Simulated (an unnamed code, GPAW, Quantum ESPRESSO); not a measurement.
**Angle-resolved view of bilayer GaSe**

Aim: the bands that angle-resolved photoemission would see on bilayer GaSe, and the vacuum level.

From the literature, measured:
- Band energy, valence band maximum against Fermi level, 2 tetralayers: -1.8 eV (ARPES, 60 eV photons; MBE grown on bilayer graphene; 300 K; relative to Fermi level, so depends on doping and band alignment with the graphene substrate). “Tunable Quasiparticle Band Gap in Few Layer GaSe/graphene Van der Waals Heterostructures”, 2017, arxiv:1707.01288.

Main program and level: unnamed code, Quantum ESPRESSO 7.5 and GPAW 26.7.0; DFT, PBE, plane-wave PAW, default files, scalar-relativistic, in the first sound run; inputs show where later runs differ.

The database entry behind the starting cell differs from later determinations by our own check (a about 0.4 % short), so it need not match the best structure at ambient conditions.

## Step 1: Set-up

It takes space group P6_3/mmc (No. 194, hexagonal). Conventional cell: a = 3.742 Å, b = 3.742 Å, c = 15.919 Å, α = 90.00°, β = 90.00°, γ = 120.00°. Nearest to Se lie 3 Ga at 2.48 Å. Nearest to Ga lie 1 Ga at 2.32 Å and 3 Se at 2.48 Å. Farther neighbours and most contacts between anions are not listed.

## Step 2: The crystal that the slab is cut from

The crystal itself, as given and without relaxation, is the reference for what the surface changes.

Input file input.yaml:

```yaml
crystal:
  lattice:
    - [3.742, 0.0, 0.0]
    - [-1.871, 3.240667061, 0.0]
    - [0.0, 0.0, 15.919]
  atoms:
    - { symbol: Se, position: [0.6666666667, 0.3333333333, 0.4] }
    - { symbol: Se, position: [0.3333333333, 0.6666666667, 0.9] }
    - { symbol: Se, position: [0.6666666667, 0.3333333333, 0.1] }
    - { symbol: Se, position: [0.3333333333, 0.6666666667, 0.6] }
    - { symbol: Ga, position: [0.6666666667, 0.3333333333, 0.823] }
    - { symbol: Ga, position: [0.3333333333, 0.6666666667, 0.323] }
    - { symbol: Ga, position: [0.6666666667, 0.3333333333, 0.677] }
    - { symbol: Ga, position: [0.3333333333, 0.6666666667, 0.177] }
kpoints:
  mp_grid: { grid: [12, 12, 2] }
scf:
  occupations: { method: fermi_dirac, width: 0.02 }
  n_extra_bands: 12
hamiltonian:
  xc: pbe
  pseudopotentials: { kind: paw }
output:
  forces: true
  stress: true
  efg: { contact_densities: true }
  dos:
    projected: true
    de: 0.05
    e_range: [-30, 12]
    nscf_kmesh: { grid: [12, 12, 4] }
```

On the command line:

```bash
$ dft run input.yaml --threads 8 --pin off --max-ram 22528MiB --backend cpu --events-out ev --progress --plain --runs-dir out
```

Numbers of over 12 decimals in the logs are rounded to 6 here.

Log:

```text
scf.n_extra_bands = 12 over 58 filled bands (N_el = 116.0): the run solves 70 bands
Engine: dft, aarch64-unknown-linux-gnu
Pseudopotentials: kind: paw
Pseudopotential: Se, paw, valence charge 16, recommended cutoff 420 eV (normal), Se.paw
Pseudopotential: Ga, paw, valence charge 13, recommended cutoff 420 eV (normal), Ga.paw
Functional definition: PBE
  parameter kappa = 0.804
  parameter beta = 0.066725
  exchange = pbe_x(kappa = kappa, mu = beta*pi^2/3)
  correlation = pbe_c(beta = beta)
Crystal: 8 atoms, lattice volume = 193.043 Å³
Basis set: ecut = 420 eV, 3797 PW (Γ), exchange–correlation on 54×54×216 points (8 copies of the dense FFT grid, shifted against one another)
Bands: 70, of which v1, the nominal top of the filled ones, is band 58 counted from 1 (57 counted from 0)
Symmetry: 24 space group operations
Space group: P63/mmc (ITA 194), of the structure as read, at distance tolerance 5.8e-5 Å
k-points: 38 of 288
Non-local potential: Se, projectors of the file, l = 0: 2, l = 1: 2, l = 2: 3, l = 3: 1
Non-local potential: Ga, projectors of the file, l = 0: 2, l = 1: 2, l = 2: 3, l = 3: 1
PAW form: soft (Blöchl's): semilocal exchange-correlation on the pseudo side does not see the compensation charge
PAW one-centre angular grid: Se, 590 points (default); XC on 64 Gauss nodes
PAW one-centre angular grid: Ga, 590 points (default); XC on 64 Gauss nodes
Initial density: superposition of atomic densities (neutral atoms: chi_scale 0, normalization atom), corrected by the library's trained network
Initial wavefunctions: pseudopotential atomic-orbital guess
Functional: x = pbe(κ = 0.804, μ = 0.219515), c = pbe(β = 0.066725)
SCF iter   1: F=—  HF=-37012.848288 eV  |F-HF|=—  |Δ(HF+E_count)|=         —  Δρ=1.50e-3  dr2=4.77e-3  ethr=1.77e-3  ⟨swp⟩=6.0  Hψ=9621  notcnv=0  defer=3
preconditioner: auto → Resta (q_TF=auto, 2.506 Å⁻¹)  ε∞=3.5  [insulator: Δε(μ)=1.216 eV  Ē_g=14.647 eV  σ=0.020 eV  W_gap=1.00  n_scr=66 (ndim 8)  ℏωp=23.3 eV  f_vac=0.088  D(μ)=0.00/eV (n_scr^D=0)  ε∞_Penn≈3.5]
SCF iter   2: F=—  HF=-37012.848130 eV  |F-HF|=—  |Δ(HF+E_count)|=   1.57e-4  Δρ=8.11e-4  dr2=1.00e-3  ethr=4.11e-6  ⟨swp⟩=2.1  Hψ=5315  notcnv=0  defer=202
SCF iter   3: F=—  HF=-37012.848334 eV  |F-HF|=—  |Δ(HF+E_count)|=   2.04e-4  Δρ=2.27e-4  dr2=1.85e-4  ethr=8.62e-7  ⟨swp⟩=2.0  Hψ=4640  notcnv=0  defer=202
SCF iter   4: F=—  HF=-37012.848303 eV  |F-HF|=—  |Δ(HF+E_count)|=   3.04e-5  Δρ=7.28e-5  dr2=1.05e-5  ethr=1.59e-7  ⟨swp⟩=2.0  Hψ=4600  notcnv=0  defer=202
SCF iter   5: F=—  HF=-37012.848331 eV  |F-HF|=—  |Δ(HF+E_count)|=   2.81e-5  Δρ=2.27e-5  dr2=1.00e-6  ethr=9.04e-9  ⟨swp⟩=2.0  Hψ=4600  notcnv=0  defer=202
SCF iter   6: F=—  HF=-37012.848332 eV  |F-HF|=—  |Δ(HF+E_count)|=   9.99e-7  Δρ=1.44e-5  dr2=4.34e-7  ethr=8.62e-10  ⟨swp⟩=2.0  Hψ=4600  notcnv=0  defer=202
SCF iter   7: F=-37012.848332 eV  HF=-37012.848332 eV  |F-HF|=2.69e-8  |Δ(HF+E_count)|=   1.79e-7  Δρ=4.49e-6  dr2=3.68e-8  ethr=8.62e-11  ⟨swp⟩=7.1  Hψ=12324  notcnv=0
SCF 1 converged in 7 iterations: F = -37012.848332 eV  dr2 = 3.68e-8
  greatest PAW one-centre occupation: 1.000 electrons in one spin orbital (limit 2), on the Se atom at site 2 (counted from 0), in its partial waves of l = 2
NSCF: frozen V_eff on 57 k-points
SCF converged after 7 iterations
Free energy (F): -37012.848332 eV
Harris-Foulkes:  -37012.848332 eV  (|F-HF|=2.69e-8)
Internal energy: -37012.848332 eV  (E = F + TS)
E sigma→0 (E₀):  -37012.848332 eV
Fermi energy:    8.014921 eV
--- Per-component energies (eV) ---
  E_band       = -1842.596470
  E_kinetic    = 936.981475
  E_local      = -18705.476774  (includes V_loc(G=0)·N_el)
  E_nonlocal   = -685.421453
  E_hartree    = 9000.694334
  E_xc         = -693.812068
  E_vxc        = -625.229672  (∫ρ·V_xc dr)
  E_paw        = -15598.070422  (= ΣΔE_a)
  E_vpaw       = -764.844914  (= ΣTr[D̂ρ^β])
  E_aug_tail   = -0.002839  (compensation charges beyond the density's cutoff)
  E_ewald      = -11267.740585
  E_smearing   = -0.000000  (= −TS)
  E_closure    = 0.000000  (closes the sum)
  Σ components = -37012.848332   (vs F -37012.848332, Δ=0.00e0)
--- Forces (eV/Å), atoms counted from 1 ---
  atom   1  Se     0.00000000    -0.00000000    -0.25440222
  atom   2  Se    -0.00000000     0.00000000    -0.25440222
  atom   3  Se    -0.00000000    -0.00000000     0.25440222
  atom   4  Se    -0.00000000     0.00000000     0.25440222
  atom   5  Ga     0.00000000     0.00000000     1.24334169
  atom   6  Ga    -0.00000000     0.00000000     1.24334169
  atom   7  Ga     0.00000000     0.00000000    -1.24334169
  atom   8  Ga    -0.00000000     0.00000000    -1.24334169
  max |Σ_I F_I| component: 1.62e-17 eV/Å
--- Stress (GPa, compression-positive) ---
        2.022930       0.000000       0.000000
       -0.000000       2.022930       0.000000
        0.000000       0.000000       4.875806
  P = ⅓ Tr σ = 2.9739 GPa (29.739 kbar)
--- PAW observables at the nuclei: V_zz in 10²¹ V/m², potentials from the cell's mean, atoms counted from 1 ---
  atom   1  Se V_zz =    -7.212643   η = 0.0000   by run symmetry: allowed
            electrostatic potential = -4709.343219 V   contact ρ = 262886.599268 e/Å³
  atom   2  Se V_zz =    -7.212643   η = 0.0000   by run symmetry: allowed
            electrostatic potential = -4709.343219 V   contact ρ = 262886.599268 e/Å³
  atom   3  Se V_zz =    -7.212643   η = 0.0000   by run symmetry: allowed
            electrostatic potential = -4709.343219 V   contact ρ = 262886.599268 e/Å³
  atom   4  Se V_zz =    -7.212643   η = 0.0000   by run symmetry: allowed
            electrostatic potential = -4709.343219 V   contact ρ = 262886.599268 e/Å³
  atom   5  Ga V_zz =    -9.469744   η = 0.0000   by run symmetry: allowed
            electrostatic potential = -4129.805835 V   contact ρ = 187422.515469 e/Å³
  atom   6  Ga V_zz =    -9.469744   η = 0.0000   by run symmetry: allowed
            electrostatic potential = -4129.805835 V   contact ρ = 187422.515469 e/Å³
  atom   7  Ga V_zz =    -9.469744   η = 0.0000   by run symmetry: allowed
            electrostatic potential = -4129.805835 V   contact ρ = 187422.515469 e/Å³
  atom   8  Ga V_zz =    -9.469744   η = 0.0000   by run symmetry: allowed
            electrostatic potential = -4129.805835 V   contact ρ = 187422.515469 e/Å³
--- Band table (eV; the first three rows and the last of 38) ---
  k-point 0: bands = [... 54 lower, 6.3635, 6.5045, 6.5045, 7.4098, 8.6242, 9.6441, 9.9203, 9.9972, ... 8 higher]
  k-point 1: bands = [... 54 lower, 6.4610, 6.4610, 6.5429, 6.5429, 9.2558, 9.2558, 9.9562, 9.9562, ... 8 higher]
  k-point 2: bands = [... 54 lower, 6.2369, 6.2506, 6.4067, 7.3413, 9.2007, 9.9758, 10.3201, 10.4318, ... 8 higher]
  k-point 37: bands = [... 54 lower, 4.7088, 4.7088, 5.5059, 5.5059, 9.0188, 9.0188, 10.0594, 10.0594, ... 8 higher]
```

It took 15 s on 8 threads of Arm Neoverse N1, shared host; peak memory 1.1 GiB; 1.9 min of CPU time.

In the SCF lines HF is the Harris–Foulkes energy and dr2 the Hartree energy of the density residual, in eV; the loop may stop once dr2 is under the threshold and the program's other checks hold. Hψ counts applications of the Hamiltonian.

This step gave:

```yaml
free_energy: -37012.8483 eV
fermi_energy: 8.015 eV
symmetry_operations: 24
pressure: 2.974 GPa
gap_on_the_k_mesh: 1.214 eV
zero_of_energy: valence-band maximum
share_of_occupied_states_in_no_projected_shell: 0.0029 of the occupied states in the window
```

Recipe: projected DOS times atomic cross section and asymmetry factor (linear light, 30° from the polarisation), occupied states only, Fermi edge at 300 K, a Lorentzian width of 0.2 eV growing by 0.03 eV per eV of binding energy, and a resolution of 0.2 eV. Curves are cut 10 eV under the photon energy, above any shell that the free atom's threshold puts out of reach, or at the lower edge of the window: 11.2 eV at 21.2 eV, 16.7 eV at 40.8 eV, 16.7 eV at 1486.7 eV, 16.7 eV at 5414.7 eV and 16.7 eV at 8047.8 eV. Matrix elements of the solid and inelastic losses aren't modelled, nor non-dipole terms, which matter above 3 keV.

How the area divides among the shells (%):

```csv
shell,21.2 eV,40.8 eV,1486.7 eV,5414.7 eV,8047.8 eV
Se 4s,0.0,5.5,11.5,40.3,49.9
Se 4p,94.3,22.1,16.3,24.0,20.7
Ga 4s,0.1,3.3,4.1,13.6,16.5
Ga 4p,5.6,1.9,2.1,2.6,2.2
Ga 3d,0.0,67.3,66.1,19.5,10.7
```

## Step 3: Relaxation

System of this step: GaSe. The cell holds 8 atoms: 4 Se and 4 Ga. Its edges and angles: a = 3.742 Å, b = 3.742 Å, c = 27.735 Å, α = 90.0°, β = 90.0°, γ = 120.0°. It derives from GaSe. How the cell was made: sheets cut from a layered crystal; 2 sheets. Regions: L1, 1 atom (1 Se); L2, 1 atom (1 Ga); L3, 1 atom (1 Ga); rest, 5 atoms (3 Se and 2 Ga). Vacuum lies along c.

Levels and vacuum steps follow bond lengths, so the atoms are relaxed first. A dispersion term is on, which sets the spacing of the sheets.

Input file input.yaml:

```yaml
crystal:
  lattice:
    - [3.742, 0.0, 0.0]
    - [-1.871, 3.240667061, 0.0]
    - [0.0, 0.0, 27.7352]
  atoms:
    - { symbol: Se, position: [0.333333333, 0.666666667, 0.729585509] }
    - { symbol: Ga, position: [0.666666667, 0.333333333, 0.685390298] }
    - { symbol: Ga, position: [0.666666667, 0.333333333, 0.601591588] }
    - { symbol: Se, position: [0.333333333, 0.666666667, 0.557396377] }
    - { symbol: Se, position: [0.666666667, 0.333333333, 0.442603623] }
    - { symbol: Ga, position: [0.333333333, 0.666666667, 0.398408412] }
    - { symbol: Ga, position: [0.333333333, 0.666666667, 0.314609702] }
    - { symbol: Se, position: [0.666666667, 0.333333333, 0.270414491] }
kpoints:
  mp_grid: { grid: [6, 6, 1] }
scf:
  occupations: { method: fermi_dirac, width: 0.02 }
  n_extra_bands: 8
hamiltonian:
  xc: pbe
  pseudopotentials: { kind: paw }
  dispersion: d3bj
output:
  forces: true
  write_potential: true
  volumetric_format: []
relax:
  f_tol: 0.03
  max_steps: 45
```

Log:

```text
[...]
Crystal: 8 atoms, lattice volume = 336.333 Å³
Basis set: ecut = 420 eV, 6597 PW (Γ), exchange–correlation on 54×54×384 points (8 copies of the dense FFT grid, shifted against one another)
Bands: 66, of which v1, the nominal top of the filled ones, is band 58 counted from 1 (57 counted from 0)
Symmetry: 12 space group operations
[...]
k-points: 7 of 36
[...]
SCF iter   1: F=—  HF=-37014.956831 eV  |F-HF|=—  |Δ(HF+E_count)|=         —  Δρ=1.27e-3  dr2=1.54e-2  ethr=1.77e-3  ⟨swp⟩=7.4  Hψ=1942  notcnv=0
[...]
SCF iter   6: F=-37014.956051 eV  HF=-37014.956052 eV  |F-HF|=3.35e-7  |Δ(HF+E_count)|=   5.11e-6  Δρ=1.49e-5  dr2=6.76e-7  ethr=6.29e-9  ⟨swp⟩=8.3  Hψ=3861  notcnv=0
SCF 1 converged in 6 iterations: F = -37014.956051 eV  dr2 = 6.76e-7
[...]
relax step   1: F+E_penalty+E_count = -37014.95605134 eV  Δ(F+E_penalty+E_count) = +0.000e0 eV  max|allowed force component| = 1.238e0 eV/Å  Δτ_max = 0.0000 Å  (6 SCF iters, dr2 threshold 2.25e-5 eV, accepted)
[...]
iter 1 solved again at ethr=5.74e-6 eV; its pass at ethr=3.10e-3 eV (dr2=6.66e-3 eV) is discarded
[...]
SCF iter   5: F=-37015.070555 eV  HF=-37015.070592 eV  |F-HF|=3.71e-5  |Δ(HF+E_count)|=   1.00e-5  Δρ=4.58e-5  dr2=4.01e-5  ethr=2.98e-8  ⟨swp⟩=11.4  Hψ=4830  notcnv=0
SCF 2 converged in 5 iterations: F = -37015.070555 eV  dr2 = 4.01e-5
relax step   2: F+E_penalty+E_count = -37015.07055498 eV  Δ(F+E_penalty+E_count) = -1.145e-1 eV  max|allowed force component| = 2.196e-1 eV/Å  Δτ_max = 0.0447 Å  (5 SCF iters, dr2 threshold 9.58e-5 eV, accepted)
SCF iter   1: F=—  HF=-37015.082094 eV  |F-HF|=—  |Δ(HF+E_count)|=         —  Δρ=2.23e-3  dr2=8.94e-3  ethr=7.27e-5  ⟨swp⟩=4.6  Hψ=1105  notcnv=0  defer=26
[...]
SCF iter   6: F=-37015.081775 eV  HF=-37015.081775 eV  |F-HF|=6.10e-7  |Δ(HF+E_count)|=   2.58e-6  Δρ=1.64e-5  dr2=7.78e-7  ethr=2.60e-9  ⟨swp⟩=10.1  Hψ=4521  notcnv=0
SCF 3 converged in 6 iterations: F = -37015.081775 eV  dr2 = 7.78e-7
relax step   3: F+E_penalty+E_count = -37015.08177451 eV  Δ(F+E_penalty+E_count) = -1.122e-2 eV  max|allowed force component| = 1.562e-2 eV/Å  Δτ_max = 0.0501 Å  (6 SCF iters, dr2 threshold 3.01e-6 eV, accepted)
[...]
SCF iter   3: F=-37015.081775 eV  HF=-37015.081775 eV  |F-HF|=9.25e-8  |Δ(HF+E_count)|=   8.53e-8  Δρ=4.62e-6  dr2=8.74e-8  ethr=8.62e-11  ⟨swp⟩=8.1  Hψ=3051  notcnv=0
SCF 4 converged in 3 iterations: F = -37015.081775 eV  dr2 = 8.74e-8
relax step   4: F+E_penalty+E_count = -37015.08177520 eV  Δ(F+E_penalty+E_count) = -6.895e-7 eV  max|allowed force component| = 1.576e-2 eV/Å  Δτ_max = 0.0000 Å  (3 SCF iters, accepted)
NSCF: frozen V_eff on 7 k-points
the band table was solved once a step of the walk had ended and its energy, with any forces and stress, was formed, with the checks that follow a solve (2050 applications of the Hamiltonian). They found nothing against the state; the energy, forces and stress were not computed again (output.eigenvalues in the input reference)
SCF converged after 3 iterations
Free energy (F): -37015.081775 eV
[...]
Internal energy: -37015.081775 eV  (E = F + TS)
E sigma→0 (E₀):  -37015.081775 eV
Fermi energy:    2.534794 eV
[...]
--- Forces (eV/Å), atoms counted from 1 ---
  atom   1  Se     0.00000000    -0.00000000    -0.01158768
  atom   2  Ga    -0.00000000     0.00000000     0.01575960
  atom   3  Ga     0.00000000     0.00000000    -0.00634658
  atom   4  Se     0.00000000    -0.00000000     0.00953004
  atom   5  Se     0.00000000     0.00000000    -0.00953004
  atom   6  Ga     0.00000000    -0.00000000     0.00634658
  atom   7  Ga    -0.00000000    -0.00000000    -0.01575960
  atom   8  Se     0.00000000     0.00000000     0.01158768
  max |Σ_I F_I| component: 3.47e-18 eV/Å
--- Band table (eV; the first three rows and the last of 7) ---
  k-point 0: bands = [... 54 lower, 1.0213, 1.0681, 1.0681, 1.6607, 3.3964, 3.9482, 4.5060, 4.5548, ... 4 higher]
  k-point 1: bands = [... 54 lower, 0.6350, 0.7036, 1.1456, 1.6297, 4.5349, 4.6720, 4.7803, 4.9771, ... 4 higher]
  k-point 2: bands = [... 54 lower, 0.0226, 0.1090, 0.7756, 0.8429, 3.7317, 4.0457, 4.0734, 4.3049, ... 4 higher]
  k-point 6: bands = [... 54 lower, -0.2742, -0.2742, 0.0669, 0.0669, 3.7429, 4.0588, 4.7347, 4.7347, ... 4 higher]
--- Relaxed structure (4 steps of the walk, 4 accepted, 0 SCFs on fresh bases) ---
  F+E_penalty+E_count = -37015.08177520 eV   max|allowed force component| = 1.576e-2 eV/Å
  atoms:
    - { symbol: Se, position: [0.333333, 0.666667, 0.731312] }
    - { symbol: Ga, position: [0.666667, 0.333333, 0.688227] }
    - { symbol: Ga, position: [0.666667, 0.333333, 0.600160] }
    - { symbol: Se, position: [0.333333, 0.666667, 0.557195] }
    - { symbol: Se, position: [0.666667, 0.333333, 0.442805] }
    - { symbol: Ga, position: [0.333333, 0.666667, 0.399840] }
    - { symbol: Ga, position: [0.333333, 0.666667, 0.311773] }
    - { symbol: Se, position: [0.666667, 0.333333, 0.268688] }
```

Elapsed: 7.3 s, on 8 threads; peak memory 1 GiB; 54 s of CPU time.

Relaxation path:

```csv
step,energy less that of the first step (eV),largest force component (eV/Å)
1,0.0000,1.2381
2,-0.1145,0.2196
3,-0.1257,0.0156
4,-0.1257,0.0158
```

The run keeps the 12 symmetry operations that it works with, so distortions that break them were not tested.

The atoms that moved most (Å):

```csv
atom,dx,dy,dz,length
Ga2,0.000,0.000,0.079,0.079
Ga7,0.000,0.000,-0.079,0.079
Se8,0.000,0.000,-0.048,0.048
Se1,0.000,0.000,0.048,0.048
Ga6,0.000,0.000,0.040,0.040
Ga3,0.000,0.000,-0.040,0.040
Se4,0.000,0.000,-0.006,0.006
Se5,0.000,0.000,0.006,0.006
```

Numbers from this step:

- free energy: -37015.0818 eV
- Fermi energy: 2.535 eV
- symmetry operations: 12
- gap on the k-mesh: 1.736 eV
- ionisation potential, upper face: 5.539 eV
- upper vacuum level less the lowest empty level (Kohn–Sham affinity): 3.803 eV
- ionisation potential, lower face: 5.539 eV

The relaxation ends 16 meV an atom lower, with a largest force component of 0.016 eV/Å.

(Continued in part 2 of 7.)

[Logs are printed without paths, hosts, clocks, repeated set-up lines and the standing remarks that a program may print on its own settings, such as how far it seeks lower states.]

[Hosts, paths, dates, database ids (printed as entryN), source tags and the programs' standing remarks are cut or masked in the printed files.]

[Maps of the electrostatic potential energy from the unnamed code leave out the sawtooth potential of an applied field or a dipole correction, so their vacuum need not be flat; work functions include it.]
